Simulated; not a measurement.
# A convergence test on LiTaO3 (R3c): k mesh of the density

How far can the k mesh of the density be lowered for the gap of LiTaO3 (R3c)?

Method: DFT, LDA, plane waves, PAW.

### Step 1. The starting structure

It takes space group R3c (No. 161, trigonal). Conventional cell: a = 5.154 Å, b = 5.154 Å, c = 13.783 Å, α = 90.00°, β = 90.00°, γ = 120.00°. Nearest to Li lie 6 O at 2.04 to 2.31 Å. Nearest to Ta lie 6 O at 1.91 to 2.07 Å. Nearest to O lie 2 Ta at 1.91 to 2.07 Å and 2 Li at 2.04 to 2.31 Å. Farther neighbours and most contacts between anions are not listed.

The cell and positions come from the Crystallography Open Database and are kept as given unless a step says otherwise. Spin-orbit coupling is left out unless a step names it. The default PAW set here is soft_2. Its files were made with PBE.

### Step 2. k mesh of the density: 2×2×2

The input, input.yaml:

```yaml
crystal:
  lattice:
    - [2.577, 1.4878316437, 4.5943333333]
    - [-2.577, 1.4878316437, 4.5943333333]
    - [0.0, -2.9756632874, 4.5943333333]
  atoms:
    - { symbol: Li, position: [0.2808, 0.2808, 0.2808] }
    - { symbol: Li, position: [0.7808, 0.7808, 0.7808] }
    - { symbol: Ta, position: [0.0009, 0.0009, 0.0009] }
    - { symbol: Ta, position: [0.5009, 0.5009, 0.5009] }
    - { symbol: O, position: [0.11927, 0.3637, 0.72643] }
    - { symbol: O, position: [0.72643, 0.11927, 0.3637] }
    - { symbol: O, position: [0.3637, 0.72643, 0.11927] }
    - { symbol: O, position: [0.22643, 0.8637, 0.61927] }
    - { symbol: O, position: [0.8637, 0.61927, 0.22643] }
    - { symbol: O, position: [0.61927, 0.22643, 0.8637] }
kpoints:
  mp_grid: { grid: [2, 2, 2] }
  band_path:
    path:
      - [0.0, 0.0, 0.0]
      - [-0.5, -0.5, -0.5]
      - [-0.5, -0.23658182, -0.76341818]
      - [-0.23658182, 0.23658182, -0.5]
      - [0.0, 0.0, -0.5]
      - [0.0, 0.36829091, -0.36829091]
      - [-0.36829091, 0.0, -0.63170909]
      - [-0.5, 0.0, -0.5]
      - [-0.15, -0.15, -0.15]
    npoints: 1
hamiltonian:
  xc: lda
scf:
  occupations: { method: fixed }
  n_extra_bands: 7
output:
  eigenvalues: true
```

Run with:

```bash
> dft run input.yaml --threads 3 --pin off --max-ram 92160MiB --backend cuda --events-out ev --progress --plain --runs-dir out --devices 1 --max-vram 13GiB
```

Numbers of over 12 decimals in the logs are rounded to 6 here.

Log:

```text
scf.n_extra_bands = 7 over 34 filled bands (N_el = 68.0): the run solves 41 bands
GPUs: using 1 of 1 available (devices: 1).
Engine: dft, x86_64-unknown-linux-gnu
Pseudopotentials: kind: paw
Pseudopotential: Li, paw, valence charge 3, recommended cutoff 420 eV (normal), Li.paw
Pseudopotential: Ta, paw, valence charge 13, recommended cutoff 420 eV (normal), Ta.paw
Pseudopotential: O, paw, valence charge 6, recommended cutoff 420 eV (normal), O.paw
Functional definition: SPW92
  exchange = slater_x
  correlation = pw_c
concurrent solve slots: 2 of 3 are kept, ahead of what memory takes: no pass of the eigensolver takes more rounds on 2
device memory: the entry about to start is reckoned to put 2.2 GiB on a device that reports 43.4 GiB free (of which the cap on the GPU budget leaves the run 13.0 GiB)
GPU FFT provider: cuFFT
GPU libraries: cuBLAS 13.8.2, cuFFT 12.4.0, cuSOLVER 12.3.4
Crystal: 10 atoms, lattice volume = 105.692 Å³
Basis set: ecut = 420 eV, 2079 PW (Γ)
Bands: 41, of which v1, the nominal top of the filled ones, is band 34 counted from 1 (33 counted from 0)
Symmetry: 6 space group operations
Space group: R3c (ITA 161), of the structure as read, at distance tolerance 4.7e-5 Å
k-points: 4 of 8
Non-local potential: Li, projectors of the file, l = 0: 3, l = 1: 2, l = 2: 1
Non-local potential: Ta, projectors of the file, l = 0: 3, l = 1: 2, l = 2: 2, l = 3: 1
Non-local potential: O, projectors of the file, l = 0: 2, l = 1: 2, l = 2: 1
PAW form: soft (Blöchl's): semilocal exchange-correlation on the pseudo side does not see the compensation charge
PAW frozen core: Ta, regenerated for the run's functional, and the local potential with it (the file was generated under x = pbe(κ = 0.804, μ = 0.219515), c = pbe(β = 0.066725))
PAW frozen core: O, regenerated for the run's functional, and the local potential with it (the file was generated under x = pbe(κ = 0.804, μ = 0.219515), c = pbe(β = 0.066725))
PAW one-centre angular grid: Li, 110 points (default); XC on 64 Gauss nodes
PAW one-centre angular grid: Ta, 590 points (default); XC on 64 Gauss nodes
PAW one-centre angular grid: O, 110 points (default); XC on 64 Gauss nodes
Initial density: superposition of atomic densities (neutral atoms: chi_scale 0, normalization atom), corrected by the library's trained network
Initial wavefunctions: pseudopotential atomic-orbital guess
GPU buffer pool allocated for 64000 grid points (all kernels)
GPU transforms: local potential and band sums: pruned to the plane-wave sphere, on 40×40×40
Functional: x = slater, c = lda
SCF iter   1: F=—  HF=-23112.762311 eV  |F-HF|=—  |Δ(HF+E_count)|=         —  Δρ=1.89e-2  dr2=3.57e-1  ethr=1.77e-3  ⟨swp⟩=5.0  Hψ=608  notcnv=0  defer=17
preconditioner: auto → Resta (q_TF=auto, 2.535 Å⁻¹)  ε∞=6.1  [insulator: Δε(μ)=3.503 eV  Ē_g=11.047 eV  n_scr=26 (ndim 8)  ℏωp=25.0 eV  f_vac=0.018  ε∞_Penn≈6.1]
SCF iter   2: F=—  HF=-23112.674422 eV  |F-HF|=—  |Δ(HF+E_count)|=   8.79e-2  Δρ=5.54e-3  dr2=1.39e-2  ethr=5.26e-4  ⟨swp⟩=2.0  Hψ=277  notcnv=0  defer=20
SCF iter   3: F=—  HF=-23112.669812 eV  |F-HF|=—  |Δ(HF+E_count)|=   4.61e-3  Δρ=2.20e-3  dr2=2.81e-3  ethr=2.04e-5  ⟨swp⟩=2.0  Hψ=285  notcnv=0  defer=20
SCF iter   4: F=—  HF=-23112.668788 eV  |F-HF|=—  |Δ(HF+E_count)|=   1.02e-3  Δρ=5.16e-4  dr2=2.20e-4  ethr=4.13e-6  ⟨swp⟩=2.0  Hψ=263  notcnv=0  defer=20
SCF iter   5: F=—  HF=-23112.668565 eV  |F-HF|=—  |Δ(HF+E_count)|=   2.23e-4  Δρ=6.32e-5  dr2=6.67e-6  ethr=3.23e-7  ⟨swp⟩=2.2  Hψ=266  notcnv=0  defer=5
SCF iter   6: F=—  HF=-23112.668716 eV  |F-HF|=—  |Δ(HF+E_count)|=   1.51e-4  Δρ=1.57e-5  dr2=3.57e-7  ethr=9.81e-9  ⟨swp⟩=2.2  Hψ=233  notcnv=0  defer=5
SCF iter   7: F=-23112.668716 eV  HF=-23112.668716 eV  |F-HF|=4.95e-10  |Δ(HF+E_count)|=   1.39e-8  Δρ=3.16e-6  dr2=1.27e-8  ethr=1.47e-10  ⟨swp⟩=10.5  Hψ=526  notcnv=0
SCF 1 converged in 7 iterations: F = -23112.668716 eV  dr2 = 1.27e-8
[...]
device memory: the entry about to start is reckoned to put 2.3 GiB on a device that reports 43.2 GiB free (of which the cap on the GPU budget leaves the run 13.0 GiB)
NSCF: frozen V_eff on 9 k-points
SCF converged after 7 iterations
Free energy (F): -23112.668716 eV
Harris-Foulkes:  -23112.668716 eV  (|F-HF|=4.95e-10)
Internal energy: -23112.668716 eV  (E = F + TS)
E sigma→0 (E₀):  -23112.668716 eV
Fermi energy:    7.311206 eV
--- Per-component energies (eV) ---
  E_band       = -606.868667
  E_kinetic    = 1817.118967
  E_local      = -4002.666426  (includes V_loc(G=0)·N_el)
  E_nonlocal   = 273.761324
  E_hartree    = 1389.710096
  E_xc         = -888.475368
  E_vxc        = -993.331678  (∫ρ·V_xc dr)
  E_paw        = -17218.807160  (= ΣΔE_a)
  E_vpaw       = -481.187051  (= ΣTr[D̂ρ^β])
  E_aug_tail   = 0.015473  (compensation charges beyond the density's cutoff)
  E_ewald      = -4484.424955
  E_core_change = 1.099334  (= ΣΔE_core)
  E_smearing   = -0.000000  (= −TS)
  E_closure    = 0.000000  (closes the sum)
  Σ components = -23112.668716   (vs F -23112.668716, Δ=0.00e0)
--- Band table (eV) ---
  k-point 0: bands = [... 30 lower, 6.8390, 6.9551, 7.3112, 7.3112, 11.0775, 11.0775, 11.4325, 13.1703, ... 3 higher]
  k-point 1: bands = [... 30 lower, 6.9756, 6.9756, 7.0838, 7.0838, 11.8809, 11.8809, 12.5571, 12.5571, ... 3 higher]
  k-point 2: bands = [... 30 lower, 6.4529, 6.7451, 6.8906, 7.0616, 11.1436, 11.7975, 12.4102, 12.4845, ... 3 higher]
  k-point 3: bands = [... 30 lower, 7.0269, 7.0269, 7.0269, 7.0269, 12.4596, 12.4596, 12.7633, 12.7633, ... 3 higher]
```

It took 6 s on 1 × NVIDIA H100 80GB HBM3 (shared by 6 runs) with 3 threads of AMD EPYC 7R13 (Zen 3), shared host; peak memory 0.91 GiB.

Numbers from this step:

```
gap                  : 3.745 eV
valence top at       : k = (-0.150, -0.150, -0.150)
conduction bottom at : Γ
least direct gap     : 3.766 eV
```

The gap is indirect, with the least direct gap 0.02 eV higher.

### Step 3. k mesh of the density: 4×4×4

input.yaml, as its differences from that of step 2:

```diff
@@ -17,3 +17,3 @@
 kpoints:
-  mp_grid: { grid: [2, 2, 2] }
+  mp_grid: { grid: [4, 4, 4] }
   band_path:
```

Log:

```text
[...]
GPUs: using 1 of 1 available (devices: 1).
[...]
GPU FFT provider: cuFFT
GPU libraries: cuBLAS 13.8.2, cuFFT 12.4.0, cuSOLVER 12.3.4
Crystal: 10 atoms, lattice volume = 105.692 Å³
Basis set: ecut = 420 eV, 2079 PW (Γ)
Bands: 41, of which v1, the nominal top of the filled ones, is band 34 counted from 1 (33 counted from 0)
[... 1 set-up line as in the run before ...]
[...]
--- Band table (eV; the first three rows and the last of 13) ---
  k-point 0: bands = [... 30 lower, 6.8225, 6.9414, 7.2944, 7.2944, 11.0898, 11.0898, 11.4427, 13.1785, ... 3 higher]
  k-point 1: bands = [... 30 lower, 6.9021, 6.9575, 7.1213, 7.2350, 11.3689, 11.4055, 11.8225, 13.0758, ... 3 higher]
  k-point 2: bands = [... 30 lower, 6.9593, 6.9593, 7.0670, 7.0670, 11.8889, 11.8889, 12.5634, 12.5634, ... 3 higher]
  k-point 12: bands = [... 30 lower, 7.0104, 7.0104, 7.0104, 7.0104, 12.4670, 12.4670, 12.7704, 12.7704, ... 3 higher]
[key lines of the parts left out:]
SCF converged after 7 iterations
Free energy (F): -23112.765762 eV
Fermi energy:    7.294419 eV
```

The job ended after 9.3 s (1 × NVIDIA H100 80GB HBM3 (shared by 6 runs) with 3 threads; peak memory 0.92 GiB).

Numbers from this step:

* gap: 3.774 eV
* valence top at: k = (-0.150, -0.150, -0.150)
* conduction bottom at: Γ
* least direct gap: 3.795 eV

The gap is 3.774 eV, +0.029 eV from the run before at this level.

### Step 4. k mesh of the density: 6×6×6 (the default)

input.yaml, the sections that differ from step 3:

```yaml
kpoints:
  mp_grid: { grid: [6, 6, 6] }
  band_path:
    path:
      - [[0.0, 0.0, 0.0], [-0.5, -0.5, -0.5], [-0.5, -0.23658182, -0.76341818]]
      - [[-0.23658182, 0.23658182, -0.5], [0.0, 0.0, -0.5], [0.0, 0.0, 0.0], [0.0, 0.36829091, -0.36829091]]
      - [[-0.36829091, 0.0, -0.63170909], [-0.5, 0.0, -0.5], [0.0, 0.0, 0.0]]
    npoints: 10
scf:
  occupations: { method: fermi_dirac, width: 0.02 }
  n_extra_bands: 7
output:
  eigenvalues: true
  write_density: true
  write_potential: true
  elf: true
  volumetric_format: npy
# crystal, hamiltonian: as in step 3
```

Log:

```text
[...]
GPUs: using 1 of 1 available (devices: 1).
[...]
GPU FFT provider: cuFFT
GPU libraries: cuBLAS 13.8.2, cuFFT 12.4.0, cuSOLVER 12.3.4
Crystal: 10 atoms, lattice volume = 105.692 Å³
Basis set: ecut = 420 eV, 2079 PW (Γ)
Bands: 41, of which v1, the nominal top of the filled ones, is band 34 counted from 1 (33 counted from 0)
[... 1 set-up line as in the run before ...]
[...]
--- Band table (eV; the first three rows and the last of 32) ---
  k-point 0: bands = [... 30 lower, 6.8224, 6.9412, 7.2943, 7.2943, 11.0900, 11.0900, 11.4428, 13.1786, ... 3 higher]
  k-point 1: bands = [... 30 lower, 6.9317, 6.9933, 7.1624, 7.2319, 11.2240, 11.2476, 11.5927, 13.1882, ... 3 higher]
  k-point 2: bands = [... 30 lower, 6.8825, 6.9760, 7.1032, 7.2094, 11.5233, 11.6498, 12.1027, 12.8286, ... 3 higher]
  k-point 31: bands = [... 30 lower, 7.0102, 7.0102, 7.0102, 7.0102, 12.4671, 12.4671, 12.7705, 12.7705, ... 3 higher]
[key lines of the parts left out:]
SCF converged after 7 iterations
Free energy (F): -23112.766031 eV
Fermi energy:    9.211547 eV
```

It took 13 s on 1 × NVIDIA H100 80GB HBM3 (shared by 6 runs) with 3 threads; peak memory 0.94 GiB; 11 s of CPU time.

This step gave:

- gap: 3.775 eV
- valence top at: k = (-0.150, -0.150, -0.150)
- conduction bottom at: Γ
- least direct gap: 3.796 eV

The gap is 3.775 eV, as in the run before at this level.

### Step 5. k mesh of the density: 8×8×8

input.yaml, the sections that differ from step 4:

```yaml
kpoints:
  mp_grid: { grid: [8, 8, 8] }
  band_path:
    path:
      - [0.0, 0.0, 0.0]
      - [-0.5, -0.5, -0.5]
      - [-0.5, -0.23658182, -0.76341818]
      - [-0.23658182, 0.23658182, -0.5]
      - [0.0, 0.0, -0.5]
      - [0.0, 0.36829091, -0.36829091]
      - [-0.36829091, 0.0, -0.63170909]
      - [-0.5, 0.0, -0.5]
      - [-0.15, -0.15, -0.15]
    npoints: 1
scf:
  occupations: { method: fixed }
  n_extra_bands: 7
output:
  eigenvalues: true
# crystal, hamiltonian: as in step 4
```

Log:

```text
[...]
GPUs: using 1 of 1 available (devices: 1).
[...]
GPU FFT provider: cuFFT
GPU libraries: cuBLAS 13.8.2, cuFFT 12.4.0, cuSOLVER 12.3.4
Crystal: 10 atoms, lattice volume = 105.692 Å³
Basis set: ecut = 420 eV, 2079 PW (Γ)
Bands: 41, of which v1, the nominal top of the filled ones, is band 34 counted from 1 (33 counted from 0)
[... 1 set-up line as in the run before ...]
[...]
--- Band table (eV; the first three rows and the last of 65) ---
  k-point 0: bands = [... 30 lower, 6.8224, 6.9412, 7.2942, 7.2942, 11.0900, 11.0900, 11.4428, 13.1786, ... 3 higher]
  k-point 1: bands = [... 30 lower, 6.9125, 7.0034, 7.2071, 7.2403, 11.1632, 11.1917, 11.5169, 13.1948, ... 3 higher]
  k-point 2: bands = [... 30 lower, 6.9019, 6.9574, 7.1211, 7.2348, 11.3690, 11.4056, 11.8226, 13.0758, ... 3 higher]
  k-point 64: bands = [... 30 lower, 7.0102, 7.0102, 7.0102, 7.0102, 12.4671, 12.4671, 12.7705, 12.7705, ... 3 higher]
[key lines of the parts left out:]
SCF converged after 7 iterations
Free energy (F): -23112.766079 eV
Fermi energy:    7.313377 eV
```

It took 16 s on 1 × NVIDIA H100 80GB HBM3 (shared by 6 runs) with 3 threads; peak memory 0.92 GiB.

Numbers from this step:

```
gap                  : 3.775 eV
valence top at       : k = (-0.150, -0.150, -0.150)
conduction bottom at : Γ
least direct gap     : 3.796 eV
```

The gap is 3.775 eV, as in the run before at this level.

### Step 6. The series

Differences are against the last row; a negative gap means that bands overlap, and a run with a band path holds that path's time. Times are wall times on 1 × NVIDIA H100 80GB HBM3 (shared by 6 runs) with 3 threads of AMD EPYC 7R13 (Zen 3), shared host, good to a factor of about two.

| k mesh of the density | gap (eV) | direct gap (eV) | gap error (eV) | energy error (meV/atom) | irreducible k | time |
| --- | --- | --- | --- | --- | --- | --- |
| 2×2×2 | 3.745 | 3.766 | −0.029 | +9.7 | 4 | 6 s |
| 4×4×4 | 3.774 | 3.795 | −0.0003 | +0.0 | 13 | 9.3 s |
| 6×6×6 | 3.775 | 3.796 | +0.000 | +0.0 | 32 | 13 s |
| 8×8×8 | 3.775 | 3.796 | +0.000 | +0.0 | 65 | 16 s |

### Step 7. What came out

* 2×2×2: 3.745 eV
* 4×4×4: 3.774 eV
* 6×6×6: 3.775 eV
* 8×8×8: 3.775 eV

The gap holds to 0.02 eV from 4×4×4 on. At 2×2×2 the gap is off by −0.029 eV and the energy by +10 meV/atom. The gap is read over the mesh and added points near the edges, so meshes differ mainly through the density and, for a hybrid, the exchange operator.

[Paths, hosts, dates, memory and timing lines, banners, echoed tables and standing remarks are left out of the program output.]

[Logs are printed without paths, hosts, clocks, repeated set-up lines and the standing remarks that a program may print on its own settings, such as how far it seeks lower states.]

[Runs of the session that timed out or met a known fault of the program may be left out.]

[Cells called generated may have been cut or substituted from an entry of the Crystallography Open Database or the Materials Project.]

[Hosts, paths, dates, database ids (printed as entryN), source tags and the programs' standing remarks are cut or masked in the printed files.]
